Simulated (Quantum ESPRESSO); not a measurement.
# TbN: orders under uniaxial strain

Wanted: the trend of the moments of TbN with uniaxial strain.

Method: PBE; plane waves with SSSP 1.3 efficiency PBE potentials, no spin-orbit coupling, in Quantum ESPRESSO 7.5.

This is a report of a sequence of runs, with most program output left out.

## 1. The starting structure

The structure is cubic, space group Fm-3m (No. 225). The conventional cell has a = 4.933 Å, b = 4.933 Å, c = 4.933 Å, α = 90.00°, β = 90.00°, γ = 90.00°. Tb has 6 N at 2.47 Å nearest. Nearest to N lie 6 Tb at 2.47 Å. Farther neighbours and most contacts between anions are not listed.

Coordinates:

```cif
data_structure
_symmetry_space_group_name_H-M 'Fm-3m'
_symmetry_Int_Tables_number 225
_cell_length_a 4.9330
_cell_length_b 4.9330
_cell_length_c 4.9330
_cell_angle_alpha 90.000
_cell_angle_beta 90.000
_cell_angle_gamma 90.000
_cell_volume 120.04
loop_
_atom_site_label
_atom_site_type_symbol
_atom_site_symmetry_multiplicity
_atom_site_Wyckoff_symbol
_atom_site_fract_x
_atom_site_fract_y
_atom_site_fract_z
_atom_site_occupancy
Tb1 Tb 4 a 0.00000 0.00000 0.00000 1
N1 N 4 b 0.50000 0.00000 0.00000 1
```

The cell comes from the Crystallography Open Database.

## 2. Factor along z 0.94, ferro +

Lengths along Cartesian z scale by the factor. Atoms keep their fractional places. Seeded atoms are those given a starting moment.

The input, pw.in:

```
&CONTROL
  calculation = 'scf'
  prefix = 'pwscf'
  outdir = './tmp'
  pseudo_dir = './pseudo'
  disk_io = 'nowf'
  tprnfor = .true.
  tstress = .true.
/
&SYSTEM
  ibrav = 0
  celldm(1) = 8
  nat = 2
  ntyp = 2
  ecutwfc = 60
  ecutrho = 720
  nbnd = 22
  occupations = 'smearing'
  smearing = 'fd'
  degauss = 0.00734986
  nspin = 2
  starting_magnetization(1) = 0.3158
  starting_magnetization(2) = 0
/
&ELECTRONS
  conv_thr = 4d-09
  electron_maxstep = 150
  mixing_beta = 0.3
/
ATOMIC_SPECIES
Tb    158.9254 Tb.paw.z_19.atompaw.wentzcovitch.v1.2.upf
N      14.0070 N.pbe-n-radius_5.UPF
CELL_PARAMETERS alat
   0.0000000000000    0.5826261857987    0.5476686146508
   0.5826261857987    0.0000000000000    0.5476686146508
   0.5826261857987    0.5826261857987    0.0000000000000
ATOMIC_POSITIONS crystal
Tb      0.0000000000    0.0000000000    0.0000000000
N       0.5000000000    0.5000000000    0.5000000000
K_POINTS automatic
8 8 8 0 0 0
```

On the command line:

```console
$ OMP_NUM_THREADS=1 mpirun -n 2 pw.x -nk 2 -in pw.in > pw.out
```

It took 77 s on 2 MPI ranks of AMD EPYC 7R13 (Zen 3), shared host; peak memory 0.82 GiB; 2.6 min of CPU time.

Spin moment in the atom's sphere by atom:

| atom | spin moment in the atom's sphere (μB) |
| --- | --- |
| Tb1 | 5.93 |
| N2 | 0.02 |

Read from the output:

* smearing term TS: 0.1020 eV
* pressure: 8.379 GPa
* magnetization: 6.067 μB
* absolute magnetization: 6.072 μB
* final state: ferromagnetic

## 3. Factor along z 0.94, antiferro q=(0,1/2,1/2) +-

The wavevector q is in fractions of the reciprocal vectors of the crystal's primitive cell, as the cells of these inputs are built from it; moments change sign between cells as cos(2π q·R).

The input, pw.in:

```
&CONTROL
  calculation = 'scf'
  prefix = 'pwscf'
  outdir = './tmp'
  pseudo_dir = './pseudo'
  disk_io = 'nowf'
  tprnfor = .true.
  tstress = .true.
/
&SYSTEM
  ibrav = 0
  celldm(1) = 8
  nat = 4
  ntyp = 3
  ecutwfc = 60
  ecutrho = 720
  nbnd = 33
  occupations = 'smearing'
  smearing = 'fd'
  degauss = 0.00734986
  nspin = 2
  starting_magnetization(1) = 0.3158
  starting_magnetization(2) = -0.3158
  starting_magnetization(3) = 0
/
&ELECTRONS
  conv_thr = 8d-09
  electron_maxstep = 150
  mixing_beta = 0.3
/
ATOMIC_SPECIES
Tb1   158.9254 Tb.paw.z_19.atompaw.wentzcovitch.v1.2.upf
Tb2   158.9254 Tb.paw.z_19.atompaw.wentzcovitch.v1.2.upf
N      14.0070 N.pbe-n-radius_5.UPF
CELL_PARAMETERS alat
   0.0000000000000    0.5826261857987    0.5476686146508
   1.1652523715974    0.0000000000000    1.0953372293015
   1.1652523715974    0.5826261857987    0.5476686146508
ATOMIC_POSITIONS crystal
Tb1     0.0000000000    0.0000000000    0.0000000000
Tb2     0.0000000000    0.5000000000    0.0000000000
N       0.5000000000    0.0000000000    0.5000000000
N       0.5000000000    0.5000000000    0.5000000000
K_POINTS automatic
8 4 8 0 0 0
```

Run time: 12 min. Hardware: 2 MPI ranks; peak memory 1.6 GiB.

Residual by cycle:

cycle, log10 residual and a bar from the least value:
```
        1        1.5 ##############################
        5        1.1 ############################
        9        1.1 ############################
       13        0.0 ########################
       17       -1.0 ####################
       21       -2.1 ###############
       26       -2.4 ##############
       30       -3.1 ###########
       34       -4.3 ######
       38       -3.7 #########
       42       -4.2 ######
       46       -5.8
```

The run was cut off at its time limit.

After 46 cycles the residual stands at 1.5e-6.

## 4. Factor along z 0.94, no spin polarisation

The input, pw.in:

```
&CONTROL
  calculation = 'scf'
  prefix = 'pwscf'
  outdir = './tmp'
  pseudo_dir = './pseudo'
  disk_io = 'nowf'
  tprnfor = .true.
  tstress = .true.
/
&SYSTEM
  ibrav = 0
  celldm(1) = 8
  nat = 2
  ntyp = 2
  ecutwfc = 60
  ecutrho = 720
  nbnd = 19
  occupations = 'smearing'
  smearing = 'fd'
  degauss = 0.00734986
/
&ELECTRONS
  conv_thr = 4d-09
  electron_maxstep = 150
  mixing_beta = 0.3
/
ATOMIC_SPECIES
Tb    158.9254 Tb.paw.z_19.atompaw.wentzcovitch.v1.2.upf
N      14.0070 N.pbe-n-radius_5.UPF
CELL_PARAMETERS alat
   0.0000000000000    0.5826261857987    0.5476686146508
   0.5826261857987    0.0000000000000    0.5476686146508
   0.5826261857987    0.5826261857987    0.0000000000000
ATOMIC_POSITIONS crystal
Tb      0.0000000000    0.0000000000    0.0000000000
N       0.5000000000    0.5000000000    0.5000000000
K_POINTS automatic
8 8 8 0 0 0
```

Run time: 43 s. Hardware: 2 MPI ranks; peak memory 0.7 GiB; 85 s of CPU time.

This step gave:

* smearing term TS: 0.6775 eV
* pressure: 5.179 GPa
* final state: non-magnetic (no spin polarisation)

## 5. Factor along z 1.06, ferro +

pw.in, as its differences from that of step 4:

```diff
@@ -16,3 +16,3 @@
   ecutrho = 720
-  nbnd = 19
+  nbnd = 22
   occupations = 'smearing'
@@ -20,2 +20,5 @@
   degauss = 0.00734986
+  nspin = 2
+  starting_magnetization(1) = 0.3158
+  starting_magnetization(2) = 0
 /
@@ -30,4 +33,4 @@
 CELL_PARAMETERS alat
-   0.0000000000000    0.5826261857987    0.5476686146508
-   0.5826261857987    0.0000000000000    0.5476686146508
+   0.0000000000000    0.5826261857987    0.6175837569466
+   0.5826261857987    0.0000000000000    0.6175837569466
    0.5826261857987    0.5826261857987    0.0000000000000
```

It took 87 s on 2 MPI ranks; peak memory 0.9 GiB.

This step gave:

* smearing term TS: 0.1034 eV
* pressure: -8.594 GPa
* magnetization: 6.042 μB
* absolute magnetization: 6.044 μB
* final state: ferromagnetic
* largest moment: 5.916 μB

## 6. A faulty input

As a test, an input with a fault in it is run.

pw.in, as its differences from that of step 5:

```diff
@@ -11,3 +11,2 @@
   ibrav = 0
-  celldm(1) = 8
   nat = 2
@@ -19,3 +18,3 @@
   smearing = 'fd'
-  degauss = 0.00734986
+  degauss = 0.5
   nspin = 2
@@ -26,3 +25,3 @@
   conv_thr = 4d-09
-  electron_maxstep = 150
+  electron_maxstep = 75
   mixing_beta = 0.3
@@ -32,6 +31,6 @@
 N      14.0070 N.pbe-n-radius_5.UPF
-CELL_PARAMETERS alat
-   0.0000000000000    0.5826261857987    0.6175837569466
-   0.5826261857987    0.0000000000000    0.6175837569466
-   0.5826261857987    0.5826261857987    0.0000000000000
+CELL_PARAMETERS angstrom
+   0.0000000000    2.4665000000    2.4665000000
+   2.4665000000    0.0000000000    2.4665000000
+   2.4665000000    2.4665000000    0.0000000000
 ATOMIC_POSITIONS crystal
```

Run time: 48 s. Hardware: 2 MPI ranks; peak memory 0.83 GiB.

The run converged, but its input is faulty, so its numbers are not to be trusted.

The fault in the input: a smearing width of 0.5 Ry, which is 6.8 eV.

Side by side:

| quantity | this run | same start on sound input | difference |
| --- | --- | --- | --- |
| largest moment (μB) | 0 | 5.9382 | -5.94 |
| magnetization (μB) | 0 | 6.048 | -6.05 |
| absolute magnetization (μB) | 0 | 6.05 | -6.05 |

The two runs differ clearly in the largest moment: 0 μB against 5.94 μB.

## 7. Trends

The runs not shown differ from these in the moved quantity alone.

States, by row:

| c axis | ferro + | antiferro q=(0,1/2,1/2) +- | no spin polarisation |
| --- | --- | --- | --- |
| 0.94 | ferromagnetic | - | non-magnetic |
| 0.97 | ferromagnetic | antiferromagnetic | non-magnetic |
| 1 | ferromagnetic | antiferromagnetic | non-magnetic |
| 1.03 | ferromagnetic | antiferromagnetic | non-magnetic |
| 1.06 | ferromagnetic | antiferromagnetic | non-magnetic |

Table of largest site moment by c axis:

| c axis (factor) | ferro + (μB) | antiferro q=(0,1/2,1/2) +- (μB) |
| --- | --- | --- |
| 0.9400 | 5.93 | - |
| 0.9700 | 5.94 | 5.93 |
| 1.0000 | 5.94 | 5.93 |
| 1.0300 | 5.93 | 5.92 |
| 1.0600 | 5.92 | 5.90 |

Energy less that of the parallel start against c axis; values in meV a seeded atom:

| c axis (factor) | antiferro q=(0,1/2,1/2) +- | no spin polarisation |
| --- | --- | --- |
| 0.9400 | - | 5474 |
| 0.9700 | 2.58 | 5503 |
| 1.0000 | 1.63 | 5519 |
| 1.0300 | 0.736 | 5525 |
| 1.0600 | -0.139 | 5524 |

Table of energy over the lowest by c axis; values in meV an atom:

| c axis (factor) | ferro + | antiferro q=(0,1/2,1/2) +- | no spin polarisation |
| --- | --- | --- | --- |
| 0.9400 | 46.3 | - | 2783 |
| 0.9700 | 6.47 | 7.76 | 2758 |
| 1.0000 | 0 | 0.817 | 2759 |
| 1.0300 | 16.9 | 17.2 | 2779 |
| 1.0600 | 49.5 | 49.4 | 2812 |

## 8. Outcome

| Item | Value |
| --- | --- |
| moment, parallel start | 5.92 to 5.94 μB |
| states met from these starts | antiferromagnetic and ferromagnetic |

**Reading.** The moment of the parallel start goes from 5.93 μB at 0.94 to 5.92 μB at 1.06. The net moment of the cell goes from 6.07 to 6.04 μB. The radius of the spheres follows the nearest distance, so part of the change of the site moments is the spheres'. The largest moment of the start antiferro q=(0,1/2,1/2) +- lies between 5.90 and 5.93 μB. Dashes mark runs that did not finish or were not started for lack of time. Open 4f shells have many stationary orbital fillings, so the state need not be the lowest, and spin-only moments miss the orbital part. Without a U the 4f states are treated as itinerant, which they seldom are. Energies are free energies at an electronic temperature of 1160 K, which lowers moments and differences where the moments are itinerant.

[Logs and program files are shortened in this print: banners, set-up blocks, solver, clock and traceback lines can be left out without a mark of their own.]

[Logs are printed without paths, hosts, clocks, repeated set-up lines and the standing remarks that a program may print on its own settings, such as how far it seeks lower states.]

[Hosts, paths, dates, database ids (printed as entryN), source tags and the programs' standing remarks are cut or masked in the printed files.]

[Where a cell is said to come from a database of computed structures, the database is the Materials Project.]
